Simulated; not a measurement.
# Levels of theory for the phonons of NaB (Fm-3m), part 2 of 2

Aim: how much do the phonons of NaB (Fm-3m) hang on the functional and the potentials, and what does each cost?

DFT PBEsol, scalar-relativistic, plane waves, PAW (the session's first sound run).

So far, highest frequency on the path or at a solved wavevector (cm⁻¹): step 4 (phonons at this level, cutoff 420 eV, task phonons by linear response, PBEsol, PAW) 306; step 6 (phonons at this level, cutoff 420 eV, task phonons by linear response (run 2), LDA, PAW) 320; step 8 (phonons at this level, cutoff 420 eV, task phonons by linear response (run 3), PBE, PAW) 292; step 10 (phonons at this level, cutoff 420 eV, task phonons by linear response (run 4), RPBE, PAW) 276.

### Step 12. Phonons at this level, cutoff 500 eV, task phonons by linear response

Contents of input.yaml:

```yaml
crystal:
  lattice:
    - [0.0, 2.6777304879, 2.6777304879]
    - [2.6777304879, 0.0, 2.6777304879]
    - [2.6777304879, 2.6777304879, 0.0]
  atoms:
    - { symbol: Na, position: [0.0, 0.0, 0.0] }
    - { symbol: B, position: [0.5, 0.5, 0.5] }
kpoints:
  mp_grid: { grid: [12, 12, 12] }
hamiltonian:
  xc: r2scan
scf:
  occupations: { method: methfessel_paxton, width: 0.15 }
output:
  eigenvalues: true
phonons:
  method: dfpt
  qmesh: [2, 2, 2]
  temperatures: { t_max: 1000, t_step: 50 }
  qpath:
    path:
      - [[0.0, 0.0, 0.0], [0.5, 0.0, 0.5], [0.625, 0.25, 0.625]]
      - [[0.375, 0.375, 0.75], [0.0, 0.0, 0.0], [0.5, 0.5, 0.5], [0.5, 0.25, 0.75], [0.5, 0.0, 0.5]]
    npoints: 10
```

On the command line:

```console
> dft run input.yaml --threads 4 --pin off --max-ram 7168MiB --backend cpu --events-out ev --progress --plain --runs-dir out
```

It took 2.2 min on 4 threads of Arm Neoverse V1, shared host; peak memory 4.6 GiB.

Patterns of degenerate modes are one choice out of their space. The modes at Γ (shares of kinetic energy by element, %):

| mode | frequency (cm⁻¹) | symmetry | Na % | B % |
| --- | --- | --- | --- | --- |
| 1 | 0.0 | acoustic | 68 | 32 |
| 2 | 0.0 | acoustic | 68 | 32 |
| 3 | 0.0 | acoustic | 68 | 32 |
| 4 | 303.5 | T1u | 32 | 68 |
| 5 | 303.5 | T1u | 32 | 68 |
| 6 | 303.5 | T1u | 32 | 68 |

The highest optical mode at the zone centre (no LO-TO term) is 303.5 cm⁻¹, -2.3 cm⁻¹ against the base run, at a volume +2.9 % from the base. Acoustic zeros apart, the lowest mode solved is imaginary, 209.2i cm⁻¹, so the energy falls along it.

### Step 13. Relaxation at the next level, cutoff 500 eV, level r2SCAN+rVV10, PAW

The meta-GGA r2SCAN uses the kinetic energy density and often gives cells nearer experiment than a GGA. The rVV10 kernel adds long-range dispersion to the meta-GGA, which matters where layers or molecules are weakly bound. The cell is relaxed at this level first, starting from the base cell; the level goes from PBEsol, PAW to r2SCAN+rVV10, PAW, with a cutoff of 500 eV. More than one thing changes, so a shift can't be laid on one alone.

This step: DFT r2SCAN+rVV10, scalar-relativistic, plane waves, PAW.

Contents of input.yaml:

```yaml
crystal:
  lattice:
    - [0.0, 2.6524525875, 2.6524525875]
    - [2.6524525875, 0.0, 2.6524525875]
    - [2.6524525875, 2.6524525875, 0.0]
  atoms:
    - { symbol: Na, position: [0.0, 0.0, 0.0] }
    - { symbol: B, position: [0.5, 0.5, 0.5] }
kpoints:
  mp_grid: { grid: [12, 12, 12] }
hamiltonian:
  xc: r2scan
  dispersion: rvv10
scf:
  occupations: { method: methfessel_paxton, width: 0.15 }
output:
  forces: true
  stress: true
  eigenvalues: true
relax:
  adjacent_minimum: "off"
  f_tol: 0.001
  max_steps: 60
  cell: { stress_tol: 0.01 }
```

The job ended after 6.1 s (4 threads; peak memory 0.49 GiB; 23 s of CPU time).

The volume is 18.98 Å³/atom, +1.7 % against the base level.

### Step 14. Phonons at this level, cutoff 500 eV, task phonons by finite displacements

Phonons at this level's own cell. They come from finite displacements.

input.yaml, the sections that differ from step 13:

```yaml
crystal:
  lattice:
    - [0.0, 2.667640228, 2.667640228]
    - [2.667640228, 0.0, 2.667640228]
    - [2.667640228, 2.667640228, 0.0]
  atoms:
    - { symbol: Na, position: [0.0, 0.0, 0.0] }
    - { symbol: B, position: [0.5, 0.5, 0.5] }
output:
  eigenvalues: true
phonons:
  method: fd
  qmesh: [2, 2, 2]
  temperatures: { t_max: 1000, t_step: 50 }
  qpath:
    path:
      - [[0.0, 0.0, 0.0], [0.5, 0.0, 0.5], [0.625, 0.25, 0.625]]
      - [[0.375, 0.375, 0.75], [0.0, 0.0, 0.0], [0.5, 0.5, 0.5], [0.5, 0.25, 0.75], [0.5, 0.0, 0.5]]
    npoints: 10
# kpoints, hamiltonian, scf: as in step 13
# relax: removed
```

It took 3.9 min on 4 threads; peak memory 2.5 GiB.

The highest optical mode at the zone centre (no LO-TO term) is 308.5 cm⁻¹, +2.7 cm⁻¹ against the base run, at a volume +1.7 % from the base. Acoustic zeros apart, the lowest mode solved is imaginary, 211.7i cm⁻¹, so the energy falls along it.

### Step 15. Side by side

Times are for 4 threads of Arm Neoverse V1, shared host. The runs compared:

| no. | level | highest optical mode at the zone centre (no LO-TO term) (cm⁻¹) | volume per atom (Å³) | time | memory (GiB) |
| --- | --- | --- | --- | --- | --- |
| 1 | PBEsol, PAW | 305.8 | 18.66 | 21 s | 0.72 |
| 2 | LDA, PAW | 320.1 | 17.64 | 20 s | 0.67 |
| 3 | PBE, PAW | 291.6 | 19.45 | 22 s | 0.73 |
| 4 | RPBE, PAW | 276.2 | 20.61 | 23 s | 0.75 |
| 5 | r2SCAN, PAW | 303.5 | 19.20 | 2.2 min | 4.6 |
| 6 | r2SCAN+rVV10, PAW | 308.5 | 18.98 | 3.9 min | 2.5 |

The runs together. The phonon density of states by wavenumber; read off at these points; values in 1/cm⁻¹/cell:

| wavenumber (cm⁻¹) | PBEsol, PAW | LDA, PAW | PBE, PAW | RPBE, PAW | r2SCAN, PAW | r2SCAN+rVV10, PAW |
| --- | --- | --- | --- | --- | --- | --- |
| -200.0 | 0.00212 | 0.00411 | - | - | 0.00264 | 0.00310 |
| -180.0 | 0.00558 | 0.00732 | 0.00275 | - | 0.00590 | 0.00634 |
| -160.0 | 0.00916 | 0.0103 | 0.00666 | 0.00429 | 0.00983 | 0.01000 |
| -140.0 | 0.0125 | 0.0148 | 0.0107 | 0.00888 | 0.0135 | 0.0139 |
| -127.5 | 0.0166 | 0.0145 | 0.0131 | 0.0117 | 0.0167 | 0.0158 |
| -120.0 | 0.0153 | 0.0134 | 0.0161 | 0.0135 | 0.0155 | 0.0148 |
| -100.0 | 0.0128 | 0.0111 | 0.0144 | 0.0170 | 0.0130 | 0.0124 |
| -80.0 | 0.0097 | 0.00863 | 0.0113 | 0.0137 | 0.00887 | 0.00888 |
| -60.0 | 0.00664 | 0.00601 | 0.008 | 0.00930 | 0.00639 | 0.00628 |
| -40.0 | 0.00451 | 0.00402 | 0.00553 | 0.00611 | 0.00426 | 0.00419 |
| -20.0 | 0.00299 | 0.00279 | 0.00371 | 0.00401 | 0.00283 | 0.00282 |
| 0.0 | 0.00275 | 0.00260 | 0.00311 | 0.00325 | 0.00262 | 0.00262 |
| 20.0 | 0.00270 | 0.00256 | 0.00298 | 0.00311 | 0.00268 | 0.00264 |
| 40.0 | 0.00314 | 0.00290 | 0.00356 | 0.00400 | 0.00313 | 0.00303 |
| 60.0 | 0.00411 | 0.00368 | 0.00485 | 0.0057 | 0.00415 | 0.00396 |
| 80.0 | 0.00555 | 0.00494 | 0.0064 | 0.0075 | 0.00581 | 0.0055 |
| 100.0 | 0.0077 | 0.00698 | 0.00861 | 0.0097 | 0.00789 | 0.00756 |
| 120.0 | 0.00908 | 0.00827 | 0.0101 | 0.0109 | 0.00819 | 0.00863 |
| 140.0 | 0.00881 | 0.00834 | 0.00996 | 0.0115 | 0.00876 | 0.00848 |
| 160.0 | 0.0109 | 0.00922 | 0.0146 | 0.0231 | 0.0115 | 0.0105 |
| 162.5 | 0.0114 | 0.00952 | 0.0163 | 0.0238 | 0.0123 | 0.0109 |
| 167.5 | 0.0137 | 0.0103 | 0.0225 | 0.00597 | 0.0154 | 0.0129 |
| 177.5 | 0.0205 | 0.0149 | 0.00259 | 0.0200 | 0.0171 | 0.0192 |
| 180.0 | 0.0174 | 0.0169 | 0.00618 | 0.0196 | 0.0134 | 0.0185 |
| 187.5 | 8.4e-4 | 0.0190 | 0.0186 | 0.0179 | 0.00335 | 0.00295 |
| 197.5 | 0.0198 | 0.00251 | 0.0172 | 0.0137 | 0.0208 | 0.0216 |
| 200.0 | 0.0188 | 0.0100 | 0.0163 | 0.0132 | 0.0191 | 0.0203 |
| 220.0 | 0.0116 | 0.0135 | 0.0109 | 0.0214 | 0.0113 | 0.0118 |
| 240.0 | 0.0159 | 0.00973 | 0.0224 | 0.0314 | 0.0186 | 0.0141 |
| 257.5 | 0.0227 | 0.0184 | 0.0309 | 0.0555 | 0.0243 | 0.0220 |
| 260.0 | 0.0237 | 0.0190 | 0.0334 | 0.0548 | 0.0257 | 0.0228 |
| 280.0 | 0.0411 | 0.0258 | 0.0549 | - | 0.049 | 0.0385 |
| 287.5 | 0.0551 | 0.0307 | 0.0577 | - | 0.0498 | 0.0521 |
| 300.0 | 0.0519 | 0.0513 | - | - | 0.0351 | 0.0511 |
| 302.5 | 0.0504 | 0.0551 | - | - | 0.0186 | 0.0524 |

The runs together, line B. Partial phonon density of states, B against wavenumber; read off at these points; values in 1/cm⁻¹/cell:

| wavenumber (cm⁻¹) | PBEsol, PAW | LDA, PAW | PBE, PAW | RPBE, PAW | r2SCAN, PAW | r2SCAN+rVV10, PAW |
| --- | --- | --- | --- | --- | --- | --- |
| -200.0 | 0.00152 | 0.00269 | - | - | 0.00192 | 0.00215 |
| -175.0 | 0.00403 | 0.00513 | 0.00254 | 4.5e-4 | 0.00446 | 0.00461 |
| -150.0 | 0.00623 | 0.00751 | 0.00539 | 0.00424 | 0.00751 | 0.00748 |
| -125.0 | 0.00849 | 0.00755 | 0.00893 | 0.00806 | 0.00890 | 0.00827 |
| -116.8 | 0.00791 | 0.00823 | 0.00868 | 0.00696 | 0.00846 | 0.00854 |
| -106.6 | 0.00847 | 0.00639 | 0.00778 | 0.0109 | 0.00878 | 0.00799 |
| -100.0 | 0.00694 | 0.00554 | 0.00783 | 0.00922 | 0.00753 | 0.00707 |
| -75.0 | 0.00521 | 0.00530 | 0.00508 | 0.00826 | 0.00428 | 0.00456 |
| -50.0 | 0.00304 | 0.00198 | 0.00450 | 0.00355 | 0.00254 | 0.00249 |
| -25.0 | 0.00140 | 0.00145 | 0.00225 | 0.00248 | 9.6e-4 | 0.00115 |
| 0.0 | 4.0e-4 | 2.3e-5 | 3.0e-4 | 5.5e-4 | 1.1e-4 | 8.8e-5 |
| 25.0 | 7.3e-4 | 9.1e-4 | 8.7e-4 | 0.00128 | 6.0e-4 | 5.5e-4 |
| 50.0 | 0.00179 | 0.00146 | 0.00213 | 0.00327 | 0.00145 | 0.00135 |
| 75.0 | 0.00336 | 0.00342 | 0.00294 | 0.00373 | 0.00451 | 0.00390 |
| 100.0 | 0.00297 | 0.00249 | 0.00363 | 0.00383 | 0.00375 | 0.00322 |
| 125.0 | 0.00586 | 0.00517 | 0.00623 | 0.00312 | 0.00575 | 0.00617 |
| 150.0 | 0.00401 | 0.00246 | 0.00477 | 0.00359 | 0.00440 | 0.00381 |
| 175.0 | 0.00344 | 0.00265 | 0.00417 | 0.00431 | 0.00491 | 0.00373 |
| 200.0 | 0.00478 | 0.00335 | 0.00792 | 0.00468 | 0.00586 | 0.00416 |
| 206.0 | 0.00789 | 0.00383 | 0.00437 | 0.00527 | 0.00565 | 0.00682 |
| 225.0 | 0.00535 | 0.00328 | 0.00750 | 0.0153 | 0.00494 | 0.00477 |
| 250.0 | 0.0123 | 0.00959 | 0.0156 | 0.0238 | 0.0130 | 0.0123 |
| 267.2 | 0.0155 | 0.0125 | 0.0233 | 0.0302 | 0.0168 | 0.0149 |
| 275.0 | 0.0183 | 0.0137 | 0.0280 | 0.0174 | 0.0209 | 0.0173 |
| 284.2 | 0.0248 | 0.0158 | 0.0299 | 2.8e-4 | 0.0250 | 0.0227 |
| 300.0 | 0.0269 | 0.0250 | 4.1e-4 | - | 0.0198 | 0.0268 |
| 308.0 | 0.00713 | 0.0279 | 0 | - | 0.00259 | 0.0146 |
| 325.0 | 0 | 0.00222 | - | - | - | 0 |

### Step 16. The ladder

All rungs together, with their cost.

Cost is the CPU time of the rung's last relaxation and its phonon run, which differ in method or in what they compute, so the costs are not like for like. Ladder, by row:

| level | volume (Å³/atom) | gap on mesh (eV) | highest optical mode at Γ (cm⁻¹) | lowest solved mode, acoustic zeros apart (cm⁻¹) | highest frequency (cm⁻¹) | zero-point energy (eV/cell) | mean ε∞ | core-minutes |
| --- | --- | --- | --- | --- | --- | --- | --- | --- |
| PBEsol, PAW | 18.66 | 0 | 305.8 | -206.4 | 305.8 | – | – | 1.4 |
| LDA, PAW | 17.64 | 0 | 320.1 | -218.7 | 320.1 | – | – | 1.5 |
| PBE, PAW | 19.45 | 0 | 291.6 | -188 | 291.6 | – | – | 1.6 |
| RPBE, PAW | 20.61 | 0 | 276.2 | -174 | 276.2 | – | – | 1.7 |
| r2SCAN, PAW | 19.2 | 0 | 303.5 | -209.2 | 303.5 | – | – | 9 |
| r2SCAN+rVV10, PAW | 18.98 | 0 | 308.5 | -211.7 | 308.5 | – | – | 15.8 |

### Step 17. Summary of results

* highest optical mode at the zone centre (no LO-TO term), PBEsol, PAW: 306 cm⁻¹
* highest optical mode at the zone centre (no LO-TO term), LDA, PAW: 320 cm⁻¹
* highest optical mode at the zone centre (no LO-TO term), PBE, PAW: 292 cm⁻¹
* highest optical mode at the zone centre (no LO-TO term), RPBE, PAW: 276 cm⁻¹
* highest optical mode at the zone centre (no LO-TO term), r2SCAN, PAW: 304 cm⁻¹
* highest optical mode at the zone centre (no LO-TO term), r2SCAN+rVV10, PAW: 309 cm⁻¹

What this shows: Across the rungs the highest optical mode at the zone centre (no LO-TO term) spans 276 cm⁻¹ (RPBE, PAW) to 320 cm⁻¹ (LDA, PAW), a spread of 14.3 % of the base value, while the cell spans 17.64 (LDA, PAW) to 20.61 Å³/atom (RPBE, PAW). The structure has imaginary modes at every level. The phonon runs cost from 77 s (LDA, PAW) to 15 min (r2SCAN+rVV10, PAW) of CPU time. The rungs differ in method, mesh or in what they compute (field response, Raman tensors), so these times are not like for like. With no gap, or one that is small against the smearing, the frequencies hang on the k mesh and the smearing, most of all near Kohn anomalies. A phonon run warned that its eigensolver left some bands unconverged in a pass. These are harmonic frequencies at zero temperature: anharmonic shifts, linewidths and thermal expansion are left out.

[Logs are printed without paths, hosts, clocks, repeated set-up lines and the standing remarks that a program may print on its own settings, such as how far it seeks lower states.]

[Hosts, paths, dates, database ids (printed as entryN), source tags and the programs' standing remarks are cut or masked in the printed files.]
